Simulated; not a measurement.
**The g tensor of VF3, calculated**

What g values does VF3 have, along which axes, and how far do they hang on the level of theory?

Method: DFT, PBE+U, plane-wave PAW, PAW set soft_2, collinear spin, scalar-relativistic.

## Step 1: The starting structure

It takes space group R-3c (No. 167, trigonal). Conventional cell: a = 5.168 Å, b = 5.168 Å, c = 13.438 Å, α = 90.00°, β = 90.00°, γ = 120.00°. Nearest to V lie 6 F at 1.94 Å. Nearest to F lie 2 V at 1.94 Å. Farther neighbours and most contacts between anions are not listed.

The structure is an entry of the Crystallography Open Database.

The 2 V moments of the cell that is run start parallel. In a paramagnet exchange averages the ions' tensors into one line, which the cell's tensor stands for; it tells nothing where the spins pair up instead.

## Step 2: Parallel moments first

Parallel moments are the state that a strong field would give, and the simplest one in which the ions' g tensors add up.

File input.yaml:

```yaml
crystal:
  lattice:
    - [2.584, 1.4918730956, 4.4793333333]
    - [-2.584, 1.4918730956, 4.4793333333]
    - [0.0, -2.9837461912, 4.4793333333]
  atoms:
    - { symbol: V, position: [0.0, 0.0, 0.0], spin: 2.0 }
    - { symbol: V, position: [0.5, 0.5, 0.5], spin: 2.0 }
    - { symbol: F, position: [0.6501, 0.25, 0.8499] }
    - { symbol: F, position: [0.25, 0.8499, 0.6501] }
    - { symbol: F, position: [0.8499, 0.6501, 0.25] }
    - { symbol: F, position: [0.3499, 0.75, 0.1501] }
    - { symbol: F, position: [0.75, 0.1501, 0.3499] }
    - { symbol: F, position: [0.1501, 0.3499, 0.75] }
magnetization:
  spin_polarized: true
kpoints:
  mp_grid: { grid: [4, 4, 4] }
scf:
  lower_state_search: "off"
  occupations: { method: fermi_dirac, width: 0.01 }
hamiltonian:
  xc: pbe
  hubbard: [{ species: V, l: d, u_eff: 3 }]
output:
  efg: { contact_densities: true, quadrupole_moments_barn: { V: -0.052 } }
  forces: true
  eigenstates:
    nscf_kmesh: { grid: [4, 4, 4] }
    top_band: c45
    magnetocrystalline_anisotropy:
      directions:
# [... lines on directions and stored grids left out ...]
```

Command:

```console
> dft run input.yaml --threads 2 --pin off --max-ram 5120MiB --backend cpu --events-out ev --progress --plain --runs-dir out
```

Numbers of over 12 decimals in the logs are rounded to 6 here.

What it wrote:

```text
[...]
Engine: dft, aarch64-unknown-linux-gnu
Pseudopotentials: kind: paw
Pseudopotential: V, paw, valence charge 13, recommended cutoff 420 eV (normal), V.paw
Pseudopotential: F, paw, valence charge 7, recommended cutoff 420 eV (normal), F.paw
Functional definition: PBE
  parameter kappa = 0.804
  parameter beta = 0.066725
  exchange = pbe_x(kappa = kappa, mu = beta*pi^2/3)
  correlation = pbe_c(beta = beta)
Crystal: 8 atoms, lattice volume = 103.607 Å³
Basis set: ecut = 420 eV, 2001 PW (Γ), exchange–correlation on 72×72×72 points (8 copies of the dense FFT grid, shifted against one another)
Bands: 44, of which v1, the nominal top of the filled ones, is band 34 counted from 1 (33 counted from 0)
Symmetry: 12 space group operations
Space group: R-3c (ITA 167), of the structure as read, at distance tolerance 4.7e-5 Å
[...]
atom   8  F     -0.25248520     0.00000000    -0.00000000
  max |Σ_I F_I| component: 1.11e-16 eV/Å
--- PAW observables at the nuclei: V_zz in 10²¹ V/m², potentials from the cell's mean, atoms counted from 1 ---
  atom   1  V  V_zz =    +8.941740   η = 0.0000   by run symmetry: allowed   C_q = -11.2429 MHz
            electrostatic potential = -2684.765979 V   contact ρ = 66000.003540 e/Å³   contact ρ_s (e/Å³): all electrons -1.895020, valence +1.353070
  atom   2  V  V_zz =    +8.941740   η = 0.0000   by run symmetry: allowed   C_q = -11.2429 MHz
            electrostatic potential = -2684.765979 V   contact ρ = 66000.003540 e/Å³   contact ρ_s (e/Å³): all electrons -1.895020, valence +1.353070
[...]
--- Band table (eV; the first three rows and the last of 26) ---
[...]
Occupation matrices written to <dir>
Error: eigenstates: no magnetocrystalline anisotropy is made: a magnetisation across the run's, or on a Hubbard shell a current within its spins, of those that the spin–orbit coupling raises, lowers the energy: the state is no minimum against it. The table stands
[key lines of the parts left out:]
SCF converged after 16 iterations
Magnetization: 4.0000 μB (36.0000 up, 32.0000 down)
Free energy (F): -10678.108292 eV
Fermi energy:    5.253626 eV
```

Elapsed: 2 min, on 2 threads of Arm Neoverse N1, shared host; peak memory 0.51 GiB.

The cell carries 4.00 μB, but the spin-orbit pass declined: the parallel state is no minimum against a turn of the moments, as in an antiferromagnet. The run is repeated with a compensated pattern of the same cell; there g counts the ions' own orbital moments, each along its spin, and leaves out the ligands' share.

## Step 3: The main run

One collinear run gives the spin density, also at the nuclei; a second pass then couples the two spin channels by spin-orbit coupling for several directions of the moment, which gives orbital moments and direction energies. U = 3 eV on V is meant to offset the tendency of semilocal functionals to spread the spin.

Edit input.yaml of step 2 so:

```diff
@@ -7,3 +7,3 @@
     - { symbol: V, position: [0.0, 0.0, 0.0], spin: 2.0 }
-    - { symbol: V, position: [0.5, 0.5, 0.5], spin: 2.0 }
+    - { symbol: V, position: [0.5, 0.5, 0.5], spin: -2.0 }
     - { symbol: F, position: [0.6501, 0.25, 0.8499] }
```

What it wrote:

```text
[...]
Crystal: 8 atoms, lattice volume = 103.607 Å³
Basis set: ecut = 420 eV, 2001 PW (Γ), exchange–correlation on 72×72×72 points (8 copies of the dense FFT grid, shifted against one another)
Bands: 44, of which v1, the nominal top of the filled ones, is band 34 counted from 1 (33 counted from 0)
Symmetry: 6 space group operations
[...]
k-points: 14 of 64
[...]
Starting moments: Σ|m| = 4 μB on 2 of 8 sites
Starting magnetic order: altermagnet, g-wave, bulk spin-momentum locking; spin-degenerate planes through Γ normal to [0 1 -1], [1 -1 0], [1 0 -1] of the run's lattice
[...]
SCF iter   1: F=—  HF=-10683.899278 eV  |F-HF|=—  |Δ(HF+E_count)|=         —  Δρ=1.30e-1 (↑1.30e-1 ↓1.30e-1)  dr2=7.35e1  dr2_m=6.91e-1  M=-0.000 μB ∫|m|=5.025 μB  β_m=1.00  ethr=3.10e-3  ⟨swp⟩=6.4  Hψ=4374  notcnv=0  defer=19
[...]
SCF iter  16: F=-10678.113665 eV  HF=-10678.113665 eV  |F-HF|=8.75e-9  |Δ(HF+E_count)|=   2.49e-7  Δρ=3.52e-6 (↑3.51e-6 ↓3.52e-6)  dr2=1.68e-8  dr2_m=3.82e-9  M=0.000 μB ∫|m|=3.980 μB  ethr=1.47e-10  ⟨swp⟩=11.0  Hψ=4406  notcnv=0
SCF 1 converged in 16 iterations: F = -10678.113665 eV  dr2 = 1.68e-8
[...]
NSCF: frozen V_eff on 14 k-points
Magnetocrystalline anisotropy: 0 of 14 k-points coupled
Magnetocrystalline anisotropy: 14 of 14 k-points coupled
WARN: output.eigenstates.magnetocrystalline_anisotropy: its error can be most of it. The directions' energies differ by 2.06e-3 eV, and taking the induced magnetisation to first order in the spin–orbit coupling leaves an estimated error of 9.02e-2 eV. Compare self-consistent runs with magnetization.spin_orbit
SCF converged after 16 iterations
Magnetization: 0.0000 μB (34.0000 up, 34.0000 down)
Absolute magnetization: 3.9775 μB (∫|ρ↑−ρ↓|, with the PAW one-centre terms)
[...]
Per-site moments (μB) at R_I (Å): [(1.511428, 0.798404), (-1.511428, 0.798404), (-8.707006322217707e-11, 0.798404), (-8.707000657172021e-11, 0.798404), (-8.707014758655274e-11, 0.798404), (-8.707011695260035e-11, 0.798404), (-8.70701803638823e-11, 0.798404), (-8.707010927334671e-11, 0.798404)]
Free energy (F): -10678.113665 eV
[...]
Internal energy: -10678.113665 eV  (E = F + TS)
E sigma→0 (E₀):  -10678.113665 eV
Fermi energy:    5.195891 eV
[...]
--- Forces (eV/Å), atoms counted from 1 ---
  atom   1  V      0.00000000     0.00000000     0.00000000
  atom   2  V      0.00000000     0.00000000    -0.00000000
  atom   3  F     -0.11066962    -0.19168558     0.00000005
  atom   4  F     -0.11066977     0.19168550     0.00000005
  atom   5  F      0.22133940     0.00000008     0.00000005
  atom   6  F      0.11066962     0.19168558    -0.00000005
  atom   7  F      0.11066977    -0.19168550    -0.00000005
  atom   8  F     -0.22133940    -0.00000008    -0.00000005
  max |Σ_I F_I| component: 6.71e-17 eV/Å
[...]
atom   1  V  V_zz =    +8.844269   η = 0.0000   by run symmetry: allowed   C_q = -11.1204 MHz
[...]
atom   2  V  V_zz =    +8.844268   η = 0.0000   by run symmetry: allowed   C_q = -11.1204 MHz
[...]
atom   5  F  V_zz =   +10.644412   η = 0.1175   by run symmetry: allowed
[...]
atom   6  F  V_zz =   +10.644412   η = 0.1175   by run symmetry: allowed
[...]
atom   7  F  V_zz =   +10.644412   η = 0.1175   by run symmetry: allowed
[...]
atom   8  F  V_zz =   +10.644412   η = 0.1175   by run symmetry: allowed
[...]
--- Band table (eV; the first three rows and the last of 28) ---
[...]
Occupation matrices written to <dir>
```

Run time: 2 min. Hardware: 2 threads; peak memory 0.5 GiB; 4 min of CPU time.

The moments cancel in the cell; S = 1 on each ion. V (atom 1) has 6 F at 1.94 Å round it and 1.51 μB in its sphere.

The spin-orbit pass by direction; the orbital moments are those of the ions, each taken along its own spin and added:

```csv
direction,energy (meV),orbital moment (μB),on atom 2 (μB)
[1 0 0],0.0000,-0.1729,-0.0865
[0 1 0],0.0000,-0.1729,-0.0865
[0 0 1],-2.0574,-0.0773,-0.0386
[1 1 0],0.0000,-0.1729,-0.0865
[1 0 1],-1.6179,-0.1258,-0.0629
[0 1 1],-1.6180,-0.1258,-0.0629
[1 1 1],-1.2077,-0.1416,-0.0708
```

With g(n) = 2.0023 + L(n)/S, L and S summed over the cell's ions (S = 2), fitted to a symmetric tensor and averaged over the point group, the principal values are:

```csv
g,axis x,axis y,axis z
1.9158,1.00,0.00,0.00
1.9159,0.00,1.00,0.00
1.9637,0.00,0.00,1.00
```

The direction energies differ by no more than the pass's own estimate of its error, or it warns of them, so no D is read from them.

Contact couplings, A_iso = (4μ₀/3h) μB g_N μN ρ_s(0)/2S, with the ion's S:

| atom | nucleus | atoms with this value | A_iso (MHz) |
| --- | --- | --- | --- |
| 1 | ⁵¹V | 2 | -167.5 |

The ion's own value rests on core polarisation and comes out too small in this program at this level.

## Step 4: Levels and settings side by side

No level is known beforehand to be right for these quantities, so the functional, U and numerical settings are varied. All functionals run on PAW datasets made for PBE. Also left out: PBE, antiparallel, where the gap closes (under 0.06 eV), so that a single-ion reading fails.

Times are on 2 threads of Arm Neoverse N1, shared host.

```
                                   run   mesh     time    moment (μB)      g₁      g₂      g₃  A_iso ⁵¹V (MHz)
                          PBE+U V 3 eV  4×4×4    2 min           2.00       -       -       -           -165.1
            PBE+U V 3 eV, antiparallel  4×4×4    2 min  1.51 (sphere)  1.9158  1.9159  1.9637           -167.5
            PBE+U V 2 eV, antiparallel  4×4×4    2 min  1.50 (sphere)  1.9296  1.9296  1.9643           -167.2
PBE+U V 3 eV, finer mesh, antiparallel  6×6×6  2.8 min  1.51 (sphere)  1.9158  1.9158  1.9637           -167.5
         PBEsol+U V 3 eV, antiparallel  4×4×4    2 min  1.51 (sphere)  1.8888  1.8888  1.9610           -162.5
```

## Step 5: A run with a fault

One setting is now spoilt on purpose, to see whether the program objects and how far the results move.

Edit input.yaml of step 3 so:

```diff
@@ -24,2 +24,3 @@
   hubbard: [{ species: V, l: d, u_eff: 3 }]
+  pseudopotentials: { kind: nc }
 output:
```

What it wrote:

```text
Error: 2 input errors — fix all and re-run
```

Wall time 0.03 s (2 threads); peak memory 0.032 GiB.

The program refused the input. The fault: these files carry no all-electron waves for contact densities or the pass. The fix: use PAW datasets.

## Step 6: Summary of results

| Property | Result |
| --- | --- |
| spin | S = 1 on V (as for V³⁺ d²), 6 F at 1.94 Å |
| g | ⊥ 1.9159, ∥ 1.9637 |
| A_iso on V, atom 1 | -167.5 MHz (⁵¹V) |

**Reading.** As a paramagnet of local spins, VF3 has S = 1 on each ion and g = ⊥ 1.9159, ∥ 1.9637 (PBE+U V 3 eV); the run puts the contact coupling on V at -167 MHz. The shift is negative: in a shell less than half full the orbital moment opposes the spin. The mean g shift is -0.061 at U = 2 eV and -0.071 at U = 3 eV. The run with finer mesh moves g by less than 0.0001. Over the levels the principal g values move by up to 0.0408. The ion's coupling is -165 MHz with parallel and -167 MHz with antiparallel moments. The difference is the field sent by the neighbours, and the disordered paramagnet lies between. Orbital moments are counted in the atomic spheres alone. The contact coupling of a d ion comes from core polarisation, which the runs underestimate, at times by more than half, by the functional and perhaps by the program's treatment of the core; the orbital part of the hyperfine coupling isn't included. This ion's orbital ground state is degenerate or nearly so in a regular site, where one determinant with spin-orbit coupling in second variation is unsure and g hangs on the level.

[Logs are printed without paths, hosts, clocks, repeated set-up lines and the standing remarks that a program may print on its own settings, such as how far it seeks lower states.]

[Hosts, paths, dates, database ids (printed as entryN), source tags and the programs' standing remarks are cut or masked in the printed files.]

[A later check with an all-electron program, on Mn²⁺ in one crystal, gave about the same coupling, so for Mn the shortfall against experiment is probably not the program's treatment of the core; other ions were not checked so.]
